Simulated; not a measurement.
# H_F (+1) in a 72-atom cell of ZnF2 (P4_2/mnm)

One charge state (+1) of a hydrogen on a lattice site in ZnF2 (P4_2/mnm), run in a cell of 72 host atoms with 1 F taken out and 1 H put in.

Program: an electronic-structure code. Level of theory: plane-wave PAW DFT, PBEsol; relaxation and single points of a defect supercell at fixed charge in a uniform background. Results are calculated unless marked as measured.

**1. Set-up**

The cell holds 72 atoms: 24 Zn, 47 F and 1 H. Its edges and angles: a = 9.434 Å, b = 9.434 Å, c = 9.386 Å, α = 90.0°, β = 90.0°, γ = 90.0°. It derives from ZnF2 (space group P4_2/mnm). Nearest the centre at fractional (0.402, 0.598, 0.500): H28 at 0.00 Å, Zn25 at 2.03 Å, Zn68 at 2.04 Å, Zn62 at 2.04 Å, F48 at 2.62 Å, F15 at 2.88 Å, F29 at 2.88 Å, F35 at 2.88 Å. The cell carries charge +1.

As a file:

```xyz
72
Lattice="9.4344 0.0000 0.0000 0.0000 9.4344 0.0000 0.0000 0.0000 9.3858" Properties=species:S:1:pos:R:3 pbc="T T T"
Zn    2.3586    2.3586    1.5643
Zn    0.0000    0.0000    0.0000
F     3.2839    3.2839    0.0000
F     3.7919    0.9253    1.5643
F     1.4333    1.4333    0.0000
F     0.9253    3.7919    1.5643
Zn    2.3586    2.3586    4.6929
Zn    0.0000    0.0000    3.1286
F     3.2839    3.2839    3.1286
F     3.7919    0.9253    4.6929
F     1.4333    1.4333    3.1286
F     0.9253    3.7919    4.6929
Zn    2.3586    2.3586    7.8215
Zn    0.0000    0.0000    6.2572
F     3.2839    3.2839    6.2572
F     3.7919    0.9253    7.8215
F     1.4333    1.4333    6.2572
F     0.9253    3.7919    7.8215
Zn    2.3586    7.0758    1.5643
Zn    0.0000    4.7172    0.0000
F     3.2839    8.0011    0.0000
F     3.7919    5.6425    1.5643
F     1.4333    6.1504    0.0000
F     0.9253    8.5090    1.5643
Zn    2.3586    7.0758    4.6929
Zn    0.0000    4.7172    3.1286
F     3.2839    8.0011    3.1286
H     3.7919    5.6425    4.6929
F     1.4333    6.1504    3.1286
F     0.9253    8.5090    4.6929
Zn    2.3586    7.0758    7.8215
Zn    0.0000    4.7172    6.2572
F     3.2839    8.0011    6.2572
F     3.7919    5.6425    7.8215
F     1.4333    6.1504    6.2572
F     0.9253    8.5090    7.8215
Zn    7.0758    2.3586    1.5643
Zn    4.7172    0.0000    0.0000
F     8.0011    3.2839    0.0000
F     8.5090    0.9253    1.5643
F     6.1504    1.4333    0.0000
F     5.6425    3.7919    1.5643
Zn    7.0758    2.3586    4.6929
Zn    4.7172    0.0000    3.1286
F     8.0011    3.2839    3.1286
F     8.5090    0.9253    4.6929
F     6.1504    1.4333    3.1286
F     5.6425    3.7919    4.6929
Zn    7.0758    2.3586    7.8215
Zn    4.7172    0.0000    6.2572
F     8.0011    3.2839    6.2572
F     8.5090    0.9253    7.8215
F     6.1504    1.4333    6.2572
F     5.6425    3.7919    7.8215
Zn    7.0758    7.0758    1.5643
Zn    4.7172    4.7172    0.0000
F     8.0011    8.0011    0.0000
F     8.5090    5.6425    1.5643
F     6.1504    6.1504    0.0000
F     5.6425    8.5090    1.5643
Zn    7.0758    7.0758    4.6929
Zn    4.7172    4.7172    3.1286
F     8.0011    8.0011    3.1286
F     8.5090    5.6425    4.6929
F     6.1504    6.1504    3.1286
F     5.6425    8.5090    4.6929
Zn    7.0758    7.0758    7.8215
Zn    4.7172    4.7172    6.2572
F     8.0011    8.0011    6.2572
F     8.5090    5.6425    7.8215
F     6.1504    6.1504    6.2572
F     5.6425    8.5090    7.8215
```

Known beforehand: the electronic dielectric constant, (2.57, 2.57, 2.68), and the static one, (8.79, 8.79, 6.75), from a response run on this crystal (DFPT, PBEsol) at that run's own cell.

The cell's shortest repeat is 9.4 Å.

Spin is on, and the cell's moment is fixed at 1 μB.

**2. Relaxing the atoms, PBEsol**

Random displacements of about 0.05 Å break the site symmetry at the start, so that the relaxation can reach a distorted minimum if there is one. Forces are taken at one point at (¼, ¼, ¼). The cell holds 1 electron fewer than the neutral one, with a uniform background that keeps it neutral on the whole. The electron count is odd, so at least one spin is unpaired; this run locks the moment at 1 μB.

File qp1_M1.relax/input.yaml:

```yaml
crystal:
  lattice:
    - [4.71719313, 0.0, 0.0]
    - [0.0, 4.71719313, 0.0]
    - [0.0, 0.0, 3.12859684]
  atoms:
    - { symbol: Zn, position: [0.5, 0.5, 0.5] }
    - { symbol: Zn, position: [0.0, 0.0, 0.0] }
    - { symbol: F, position: [0.69616388, 0.69616388, 0.0] }
    - { symbol: F, position: [0.80383612, 0.19616388, 0.5] }
    - { symbol: F, position: [0.30383612, 0.30383612, 0.0] }
    - { symbol: F, position: [0.19616388, 0.80383612, 0.5] }
  supercell: [2, 2, 3]
  defects: [{ substitution: { at: 27, symbol: H } }]
total_charge: 1
basis:
  ecutwfc: 420
  xc_grid: 2
hamiltonian:
  xc: pbesol
kpoints:
  mp_grid: { grid: [1, 1, 1], shift: [0.25, 0.25, 0.25] }
magnetization:
  spin_polarized: true
  initial_magnetization: 1
  spin_locking: { lock_magnetization: hard }
scf:
  occupations: { method: fixed }
  max_iter: 100
output:
  forces: true
  charged_corrections: { epsilon: [2.57, 2.57, 2.68], static_epsilon: [8.79, 8.79, 6.75] }
relax:
  f_tol: 0.02
  max_steps: 80
  random_displacement: { amplitude: 0.05, seed: 1964 }
checkpoint:
  write: "../qp1_M1.relax.run"
  compress: false
  write_wavefunctions: true
  write_every: 100000
```

Started as:

```console
$ dft run input.yaml --threads 4 --pin off --max-ram 7536MiB --backend cpu --events-out ev --progress --plain --runs-dir out
```

Numbers of over 12 decimals in the logs are rounded to 6 here.

The log of the run:

```text
[... repeated set-up lines and file paths are left out, and long positions are rounded to six places ...]
Engine: dft, aarch64-unknown-linux-gnu
Pseudopotentials: kind: paw
Pseudopotential: Zn, paw, valence charge 12, recommended cutoff 420 eV (normal), Zn.paw
Pseudopotential: F, paw, valence charge 7, recommended cutoff 420 eV (normal), F.paw
Pseudopotential: H, paw, valence charge 1, recommended cutoff 420 eV (normal), H.paw
Functional definition: PBEsol
  exchange = pbesol_x
  correlation = pbesol_c
Crystal: 72 atoms, lattice volume = 835.407 Å³
Basis set: ecut = 420 eV, 16327 PW (Γ), exchange–correlation on 128×128×128 points (8 copies of the dense FFT grid, shifted against one another)
Bands: 381, of which v1, the nominal top of the filled ones, is band 309 counted from 1 (308 counted from 0)
Symmetry: 1 space group operations
k-points: 1
Non-local potential: Zn, projectors of the file, l = 0: 2, l = 1: 2, l = 2: 3, l = 3: 1
Non-local potential: F, projectors of the file, l = 0: 2, l = 1: 2, l = 2: 1
Non-local potential: H, projectors of the file, l = 0: 2, l = 1: 1
PAW form: soft (Blöchl's): semilocal exchange-correlation on the pseudo side does not see the compensation charge
PAW frozen core: Zn, regenerated for the run's functional, and the local potential with it (the file was generated under x = pbe(κ = 0.804, μ = 0.219515), c = pbe(β = 0.066725))
PAW frozen core: F, regenerated for the run's functional, and the local potential with it (the file was generated under x = pbe(κ = 0.804, μ = 0.219515), c = pbe(β = 0.066725))
PAW one-centre angular grid: Zn, 590 points (default); XC on 64 Gauss nodes
PAW one-centre angular grid: F, 110 points (default); XC on 64 Gauss nodes
PAW one-centre angular grid: H, 110 points (default); XC on 64 Gauss nodes
Initial density: superposition of atomic densities (chi_scale 0.1, normalization cell, long waves kept (reshape's long-wave potential 0.54 eV rms))
Starting moments: Σ|m| = 1 μB on 72 of 72 sites
Initial wavefunctions: pseudopotential atomic-orbital guess
Functional: x = pbesol(κ = 0.804, μ = 0.123457), c = pbesol(β = 0.046)
SCF iter   1: F=—  HF=-116495.226095 eV  |F-HF|=—  |Δ(HF+E_count)|=         —  Δρ=9.90e-2 (↑9.64e-2 ↓9.90e-2)  dr2=2.11e2  dr2_m=1.79e-1  M=1.000 μB ∫|m|=1.060 μB  β_m=0.30  ethr=3.10e-3  ⟨swp⟩=5.0  Hψ=2270  notcnv=0  defer=138
preconditioner: auto → Resta (q_TF=auto, 2.594 Å⁻¹)  ε∞=4.3  [insulator: Δε(μ)=0.141 eV  Ē_g=17.565 eV  n_scr=250 (ndim 8)  ℏωp=31.9 eV  f_vac=0.069  ε∞_Penn≈4.3]
spin=Collinear: Resta preconditioning applied to the charge; magnetization (m = ρ↑ − ρ↓) channel mixes plain (no charge-response kernel on spin).
SCF iter   2: F=—  HF=-116434.690181 eV  |F-HF|=—  |Δ(HF+E_count)|=    6.05e1  Δρ=4.81e-2 (↑4.62e-2 ↓4.81e-2)  dr2=5.48e1  dr2_m=1.19e-1  M=1.000 μB ∫|m|=1.078 μB  β_m=0.41  ethr=3.10e-3  ⟨swp⟩=3.0  Hψ=1701  notcnv=0  defer=141
SCF iter   3: F=—  HF=-116414.667924 eV  |F-HF|=—  |Δ(HF+E_count)|=    2.00e1  Δρ=1.81e-2 (↑1.55e-2 ↓1.81e-2)  dr2=7.43e0  dr2_m=1.91e-1  M=1.000 μB ∫|m|=1.116 μB  β_m=0.53  ethr=3.10e-3  ⟨swp⟩=2.5  Hψ=1329  notcnv=0  defer=139
SCF iter   4: F=—  HF=-116411.179350 eV  |F-HF|=—  |Δ(HF+E_count)|=    3.49e0  Δρ=1.53e-2 (↑7.13e-3 ↓1.53e-2)  dr2=4.20e0  dr2_m=2.54e-1  M=1.000 μB ∫|m|=1.130 μB  β_m=0.48  ethr=1.20e-3  ⟨swp⟩=2.0  Hψ=1353  notcnv=0  defer=141
SCF iter   5: F=—  HF=-116410.965021 eV  |F-HF|=—  |Δ(HF+E_count)|=   2.14e-1  Δρ=6.45e-3 (↑2.89e-3 ↓6.45e-3)  dr2=6.33e-1  dr2_m=5.77e-2  M=1.000 μB ∫|m|=1.090 μB  β_m=0.51  ethr=6.81e-4  ⟨swp⟩=3.0  Hψ=1142  notcnv=0  defer=141
SCF iter   6: F=—  HF=-116411.041434 eV  |F-HF|=—  |Δ(HF+E_count)|=   7.64e-2  Δρ=3.75e-3 (↑2.16e-3 ↓3.75e-3)  dr2=2.17e-1  dr2_m=2.11e-2  M=1.000 μB ∫|m|=1.077 μB  β_m=0.66  ethr=1.03e-4  ⟨swp⟩=2.0  Hψ=1298  notcnv=0  defer=141
SCF iter   7: F=—  HF=-116411.120313 eV  |F-HF|=—  |Δ(HF+E_count)|=   7.89e-2  Δρ=1.76e-3 (↑9.05e-4 ↓1.76e-3)  dr2=5.56e-2  dr2_m=3.77e-3  M=1.000 μB ∫|m|=1.066 μB  β_m=0.64  ethr=3.51e-5  ⟨swp⟩=3.0  Hψ=1167  notcnv=0  defer=141
SCF iter   8: F=—  HF=-116411.119811 eV  |F-HF|=—  |Δ(HF+E_count)|=   5.02e-4  Δρ=1.01e-3 (↑3.06e-4 ↓1.01e-3)  dr2=9.35e-3  dr2_m=1.56e-3  M=1.000 μB ∫|m|=1.064 μB  β_m=0.65  ethr=9.01e-6  ⟨swp⟩=3.0  Hψ=1159  notcnv=0  defer=141
SCF iter   9: F=—  HF=-116411.121413 eV  |F-HF|=—  |Δ(HF+E_count)|=   1.60e-3  Δρ=4.16e-4 (↑2.27e-4 ↓4.16e-4)  dr2=1.93e-3  dr2_m=2.64e-4  M=1.000 μB ∫|m|=1.063 μB  β_m=0.76  ethr=1.51e-6  ⟨swp⟩=2.0  Hψ=1292  notcnv=0  defer=141
SCF iter  10: F=—  HF=-116411.122191 eV  |F-HF|=—  |Δ(HF+E_count)|=   7.78e-4  Δρ=1.82e-4 (↑1.27e-4 ↓1.82e-4)  dr2=5.60e-4  dr2_m=1.92e-5  M=1.000 μB ∫|m|=1.063 μB  β_m=0.65  ethr=3.13e-7  ⟨swp⟩=2.0  Hψ=1166  notcnv=0  defer=141
SCF iter  11: F=—  HF=-116411.122107 eV  |F-HF|=—  |Δ(HF+E_count)|=   8.43e-5  Δρ=1.50e-4 (↑4.34e-5 ↓1.50e-4)  dr2=3.08e-4  dr2_m=3.29e-5  M=1.000 μB ∫|m|=1.063 μB  β_m=0.65  ethr=9.08e-8  ⟨swp⟩=2.0  Hψ=1171  notcnv=0  defer=141
SCF iter  12: F=—  HF=-116411.122102 eV  |F-HF|=—  |Δ(HF+E_count)|=   5.24e-6  Δρ=3.41e-5 (↑2.35e-5 ↓3.41e-5)  dr2=2.66e-5  dr2_m=5.94e-7  M=1.000 μB ∫|m|=1.063 μB  β_m=0.66  ethr=5.00e-8  ⟨swp⟩=2.0  Hψ=1151  notcnv=0  defer=141
SCF iter  13: F=—  HF=-116411.122114 eV  |F-HF|=—  |Δ(HF+E_count)|=   1.23e-5  Δρ=2.77e-5 (↑1.30e-5 ↓2.77e-5)  dr2=1.05e-5  dr2_m=1.01e-6  M=1.000 μB ∫|m|=1.063 μB  β_m=0.57  ethr=1.62e-9  ⟨swp⟩=3.0  Hψ=1912  notcnv=0
SCF iter  14: F=—  HF=-116411.122114 eV  |F-HF|=—  |Δ(HF+E_count)|=   5.50e-8  Δρ=9.08e-6 (↑5.39e-6 ↓9.08e-6)  dr2=1.19e-6  dr2_m=1.05e-7  M=1.000 μB ∫|m|=1.063 μB  β_m=0.68  ethr=1.62e-9  ⟨swp⟩=3.0  Hψ=1910  notcnv=0
SCF iter  15: F=-116411.122115 eV  HF=-116411.122115 eV  |F-HF|=1.89e-7  |Δ(HF+E_count)|=   1.05e-6  Δρ=4.93e-6 (↑3.03e-6 ↓4.93e-6)  dr2=3.62e-7  dr2_m=2.61e-8  M=1.000 μB ∫|m|=1.063 μB  ethr=1.93e-10  ⟨swp⟩=3.0  Hψ=1665  notcnv=0
SCF 1 converged in 15 iterations: F = -116411.122115 eV  dr2 = 3.62e-7
  greatest PAW one-centre occupation: 0.995 electrons in one spin orbital (limit 2), on the Zn atom at site 61 (counted from 0), in its partial waves of l = 2
relax step   1: F+E_penalty+E_count = -116411.12211471 eV  Δ(F+E_penalty+E_count) = +0.000e0 eV  max|allowed force component| = 7.939e-1 eV/Å  Δτ_max = 0.0000 Å  (15 SCF iters, dr2 threshold 1.00e-5 eV, accepted)
[... the SCF cycles and remarks between the steps are left out from here to the last step ...]
[...]
relax step   6: F+E_penalty+E_count = -116412.07987596 eV  Δ(F+E_penalty+E_count) = -1.319e-3 eV  max|allowed force component| = 2.646e-2 eV/Å  Δτ_max = 0.0207 Å  (8 SCF iters, accepted)
relax step   7: F+E_penalty+E_count = -116412.08477639 eV  Δ(F+E_penalty+E_count) = -4.900e-3 eV  max|allowed force component| = 6.937e-2 eV/Å  Δτ_max = 0.1434 Å  (10 SCF iters, accepted)
relax step   8: F+E_penalty+E_count = -116412.08735234 eV  Δ(F+E_penalty+E_count) = -2.576e-3 eV  max|allowed force component| = 5.896e-2 eV/Å  Δτ_max = 0.0941 Å  (8 SCF iters, dr2 threshold 2.91e-6 eV, accepted)
relax step   9: F+E_penalty+E_count = -116412.09041728 eV  Δ(F+E_penalty+E_count) = -3.065e-3 eV  max|allowed force component| = 2.636e-2 eV/Å  Δτ_max = 0.0248 Å  (6 SCF iters, dr2 threshold 2.51e-6 eV, accepted)
SCF iter   1: F=—  HF=-116412.090816 eV  |F-HF|=—  |Δ(HF+E_count)|=         —  Δρ=5.02e-4 (↑5.02e-4 ↓5.01e-4)  dr2=3.82e-3  dr2_m=8.47e-5  M=1.000 μB ∫|m|=1.044 μB  β_m=0.30  ethr=3.55e-6  ⟨swp⟩=5.0  Hψ=1695  notcnv=0  defer=141
SCF iter   2: F=—  HF=-116412.089879 eV  |F-HF|=—  |Δ(HF+E_count)|=   9.37e-4  Δρ=3.43e-4 (↑3.43e-4 ↓3.37e-4)  dr2=1.76e-3  dr2_m=4.04e-5  M=1.000 μB ∫|m|=1.044 μB  β_m=0.59  ethr=6.20e-7  ⟨swp⟩=1.5  Hψ=825  notcnv=0  defer=139
SCF iter   3: F=—  HF=-116412.089167 eV  |F-HF|=—  |Δ(HF+E_count)|=   7.12e-4  Δρ=4.99e-5 (↑3.70e-5 ↓4.99e-5)  dr2=3.44e-5  dr2_m=1.47e-6  M=1.000 μB ∫|m|=1.044 μB  β_m=0.54  ethr=2.85e-7  ⟨swp⟩=2.0  Hψ=1150  notcnv=0  defer=138
SCF iter   4: F=—  HF=-116412.090866 eV  |F-HF|=—  |Δ(HF+E_count)|=   1.70e-3  Δρ=1.58e-5 (↑1.58e-5 ↓1.58e-5)  dr2=3.62e-6  dr2_m=2.68e-7  M=1.000 μB ∫|m|=1.044 μB  β_m=0.71  ethr=5.57e-9  ⟨swp⟩=2.0  Hψ=1241  notcnv=0  defer=136
SCF iter   5: F=—  HF=-116412.090874 eV  |F-HF|=—  |Δ(HF+E_count)|=   7.57e-6  Δρ=7.28e-6 (↑7.28e-6 ↓7.13e-6)  dr2=1.07e-6  dr2_m=1.43e-8  M=1.000 μB ∫|m|=1.044 μB  β_m=0.65  ethr=5.87e-10  ⟨swp⟩=2.0  Hψ=1243  notcnv=0  defer=136
SCF iter   6: F=—  HF=-116412.090874 eV  |F-HF|=—  |Δ(HF+E_count)|=   5.06e-8  Δρ=2.13e-6 (↑2.02e-6 ↓2.13e-6)  dr2=1.98e-7  dr2_m=1.65e-9  M=1.000 μB ∫|m|=1.044 μB  β_m=0.65  ethr=1.74e-10  ⟨swp⟩=2.0  Hψ=1243  notcnv=0  defer=136
SCF iter   7: F=-116412.090874 eV  HF=-116412.090874 eV  |F-HF|=9.34e-9  |Δ(HF+E_count)|=   1.14e-8  Δρ=8.65e-7 (↑8.25e-7 ↓8.65e-7)  dr2=5.21e-8  dr2_m=1.71e-10  M=1.000 μB ∫|m|=1.044 μB  ethr=1.62e-11  ⟨swp⟩=3.0  Hψ=1910  notcnv=0
SCF 10 converged in 7 iterations: F = -116412.090874 eV  dr2 = 5.21e-8
relax step  10: F+E_penalty+E_count = -116412.09087373 eV  Δ(F+E_penalty+E_count) = -4.565e-4 eV  max|allowed force component| = 4.540e-3 eV/Å  Δτ_max = 0.0075 Å  (7 SCF iters, accepted)
NSCF: frozen V_eff on 1 k-points
the band table was solved once a step of the walk had ended and its energy, with any forces and stress, was formed, with the checks that follow a solve (2899 applications of the Hamiltonian). They found nothing against the state; [...]
SCF converged after 7 iterations
Stability checked in part: among states of this total moment the steps that led to this state did not find it unstable. No probe was made; neither looks for a lower state of another moment (fixed_total_moment; see scf.lower_state_search)
Magnetization: 1.0000 μB (309.0000 up, 308.0000 down)
Absolute magnetization: 1.0521 μB (∫|ρ↑−ρ↓|, with the PAW one-centre terms)
Spin contamination: 0.0028 ħ² per cell (⟨S²⟩ above its minimum at these occupations)
Per-site moments (μB) at R_I (Å): [(0.00316245, 0.834674), (5.5881879631351464e-5, 0.835130), (0.0011567, 0.833712), [... 69 left out ...]
Free energy (F): -116412.090874 eV
Harris-Foulkes:  -116412.090874 eV  (|F-HF|=9.34e-9)
Internal energy: -116412.090874 eV  (E = F + TS)
E sigma→0 (E₀):  -116412.090874 eV
Fermi energy:    3.463794 (↑ 3.460657, ↓ 3.463794) eV
--- Per-component energies (eV) ---
  E_band       = -1352.957253
  E_kinetic    = 12810.211690
  E_local      = -69293.529314  (includes V_loc(G=0)·N_el)
  E_nonlocal   = 18481.417609
  E_hartree    = 27780.774317
  E_xc         = -6886.167310
  E_vxc        = -5945.742875  (∫ρ·V_xc dr)
  E_paw        = -52299.882340  (= ΣΔE_a)
  E_vpaw       = -12966.958575  (= ΣTr[D̂ρ^β])
  E_aug_tail   = 0.085195  (compensation charges beyond the density's cutoff)
  E_ewald      = -47026.132041
  E_core_change = 21.131322  (= ΣΔE_core)
  E_smearing   = -0.000000  (= −TS)
  E_closure    = -0.000000  (closes the sum)
  E_deformation_potential = 11.887241  (in the stress; not in F)
  Σ components = -116412.090874   (vs F -116412.090874, Δ=0.00e0)
--- Forces (eV/Å), atoms counted from 1 ---
  atom   1  Zn     0.00065728    -0.00087824    -0.00074826
  atom   2  Zn     0.00050772    -0.00020993    -0.00007591
  [... 6 atoms left out ...]
  atom   9  F     -0.00015681    -0.00151133    -0.00096426
  [... 5 atoms left out ...]
  atom  15  F      0.00007745    -0.00116984     0.00133987
  [... 9 atoms left out ...]
  atom  25  Zn     0.00429408    -0.00443373     0.00017900
  [... 2 atoms left out ...]
  atom  28  H     -0.00124997     0.00102277    -0.00003015
  atom  29  F     -0.00082820    -0.00053832    -0.00101033
  [... 5 atoms left out ...]
  atom  35  F     -0.00132066    -0.00091362     0.00067105
  [... 12 atoms left out ...]
  atom  48  F      0.00453975    -0.00403853     0.00033197
  [... 13 atoms left out ...]
  atom  62  Zn    -0.00295555     0.00194716     0.00290320
  [... 5 atoms left out ...]
  atom  68  Zn    -0.00212552     0.00209690    -0.00235002
  [... 2 atoms left out ...]
  atom  71  F      0.00131059     0.00027534     0.00050164
  [... 1 atom left out ...]
  max |Σ_I F_I| component: 5.10e-5 eV/Å
--- Charged-cell corrections in eV (Makov–Payne, q = +1.000 e, ε = [8.790, 8.790, 6.750]) ---
  F (periodic)     = -116412.090874  (uncorrected; the corrections below are reported, never added to it)
  E_corr1          = +0.267975  (monopole, q²α_M/2ε̄L, of the cell on which ε is isotropic)
  F Makov-Payne    = -116411.822899  (F + E_corr1; no measured alignment; for a localised charge, not one spread in a band: unchecked)
  no potential alignment in this run, which stands beside a crystal: run the host's input off dft write-host-input, and read the two finished runs by dft place-levels (neither reads a slab, a wire or a sheet, whose cell leaves a vacuum)
--- Band table (eV) ---
  k-point 0 ↑: bands = ["-18.2427", "-18.1239", "-18.0583", "-17.9888", [... 373 left out ...] "17.0277", "17.0483", "17.0754", "17.1023"]
  k-point 0 ↓: bands = ["-18.1904", "-18.0879", "-18.0380", "-17.9764", [... 373 left out ...] "17.0382", "17.0523", "17.0847", "17.1134"]
--- Relaxed structure (10 steps of the walk, 10 accepted, 0 SCFs on fresh bases) ---
  F+E_penalty+E_count = -116412.09087373 eV   max|allowed force component| = 4.540e-3 eV/Å
  atoms:
    - { symbol: Zn, position: [0.249425, 0.251190, 0.166187] }
    - { symbol: Zn, position: [0.003559, -0.003069, -4.5269909685316193e-5] }
    [... 6 atoms left out ...]
    - { symbol: F, position: [0.347980, 0.355328, 0.336662] }
    [... 5 atoms left out ...]
    - { symbol: F, position: [0.347894, 0.355471, 0.663228] }
    [... 9 atoms left out ...]
    - { symbol: Zn, position: [0.238113, 0.762360, 0.499958] }
    [... 2 atoms left out ...]
    - { symbol: H, position: [0.423279, 0.577270, 0.499993] }
    - { symbol: F, position: [0.160261, 0.647711, 0.339560] }
    [... 5 atoms left out ...]
    - { symbol: F, position: [0.160247, 0.647721, 0.660475] }
    [... 12 atoms left out ...]
    - { symbol: F, position: [0.596273, 0.404163, 0.499949] }
    [... 13 atoms left out ...]
    - { symbol: Zn, position: [0.504680, 0.495757, 0.329259] }
    [... 5 atoms left out ...]
    - { symbol: Zn, position: [0.504709, 0.495816, 0.670637] }
    [... 2 atoms left out ...]
    - { symbol: F, position: [0.645191, 0.652465, 0.663268] }
    [... 1 atom left out ...]
```

Run time: 6.5 min. Hardware: 4 threads of Arm Neoverse V2, shared host; peak memory 3.6 GiB; 25 min of CPU time.

The steps of the relaxation:

```
step  energy less that of the first step (eV)  largest force component (eV/Å)
   1                                   0.0000                          0.7939
   2                                  -0.4745                          0.5743
   3                                  -0.9111                          0.2630
   4                                  -0.9507                          0.0893
   5                                  -0.9564                          0.0340
   6                                  -0.9578                          0.0265
   7                                  -0.9627                          0.0694
   8                                  -0.9652                          0.0590
   9                                  -0.9683                          0.0264
  10                                  -0.9688                          0.0045
```

The atoms that moved most (Å, from the sites as typed, ahead of the random displacement, the mean shift of all atoms taken out):

```
atom      dx      dy      dz  length
 H28   0.200  -0.199   0.000   0.282
Zn25  -0.114   0.114   0.000   0.161
 F29   0.077  -0.042   0.059   0.106
 F33   0.042  -0.077  -0.059   0.105
 F35   0.077  -0.042  -0.058   0.105
 F27   0.042  -0.076   0.058   0.104
 F30  -0.058   0.058   0.000   0.082
 F15  -0.004   0.067  -0.032   0.074
```

The largest force component ends at 0.0045 eV/Å, within the tolerance of 0.02 eV/Å. The energy fell by 0.97 eV, counted from the randomly displaced start.

Neighbours of H28 at the end:

```
atom  distance (Å)
Zn68         1.935
Zn62         1.936
 F48         2.309
Zn25         2.470
 F65         2.689
 F15         2.689
 F71         2.690
  F9         2.691
```

[end of part 1 of 2]

[Logs are printed without paths, hosts, clocks, repeated set-up lines and the standing remarks that a program may print on its own settings, such as how far it seeks lower states.]

[Hosts, paths, dates, database ids (printed as entryN), source tags and the programs' standing remarks are cut or masked in the printed files.]

[A defect's name tells the site on which it was built; relaxed atoms can leave that site.]

[For some hosts the program warned that the k-mesh of the response run may be too coarse for force constants and the static dielectric constant; such warnings are not shown here.]
